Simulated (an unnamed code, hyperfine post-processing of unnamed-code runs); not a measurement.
# Li2CuP2O7: working out a paramagnetic 31P shift

A spin-polarised calculation (DFT, PBEsol+U, plane-wave PAW, default files (PAW set soft_2), collinear spin, scalar-relativistic; the unnamed code) with all Cu moments parallel (S = 0.5 each) puts a spin density ρ↑ − ρ↓ of 0.06125 e/Å³, counted along the moments, at one P nucleus (4 Cu through links of 121 to 125° (2) and 130 to 134° (2)). Take g = 2, spin-only moments and Θ = 0 K (a pure Curie law); γ/2π of 31P is 17.2515 MHz/T.

**Task.** Find the contact field, the hyperfine constant and the contact shift at 340 K and 270 K, supposing that the crystal is a paramagnet with these local moments at both.

1. A spin density ρ_s carries a moment density μB ρ_s, and the contact field is B_c = (2μ₀/3) μB ρ_s. For 1 e/Å³ that is 7.769 T, so B_c = 0.4759 T.

2. With H = A S·I summed over the ions, A = γB_c/(2πS) = 17.2515 × 0.4759 / 0.5 = 16.4 MHz.

3. In a field B0 the paramagnet reaches only a fraction of saturation, M/M_sat = g μB (S + 1) B0 / [3 k_B (T − Θ)]. At 340 K this is 1.9756e-03 per tesla, or 0.464 % at 2.35 T.

4. The shift is that fraction of B_c over B0, so B0 drops out: δ = 0.4759 × 1.9756e-03 × 10⁶ = 940 ppm at 340 K.

5. At 270 K it scales by (340 − Θ)/(270 − Θ) = 1.259, to 1180 ppm.

6. The sign says that the spin at the nucleus is parallel to the Cu moments, as where half-filled orbitals delocalise onto the site. Over this level and the 2 others of the session's ladder with the same moment and an open gap (any hybrids aside), the field runs from 0.330 to 0.476 T. Spin flips in this cell gave a rough Θ of -87 K, not relied on, which would scale the first shift by 0.80. Orbital and pseudocontact parts are not included.

Measured cost: 65 s on 4 threads of Intel Xeon Platinum 8488C (Sapphire Rapids), shared host (unnamed code, SCF and fields at the nuclei, PBEsol+U, spin-polarised, Li2CuP2O7, 24 atoms, k-mesh 5×4×3, cutoff 420 eV).

[Hosts, paths, dates, database ids (printed as entryN), source tags and the programs' standing remarks are cut or masked in the printed files.]
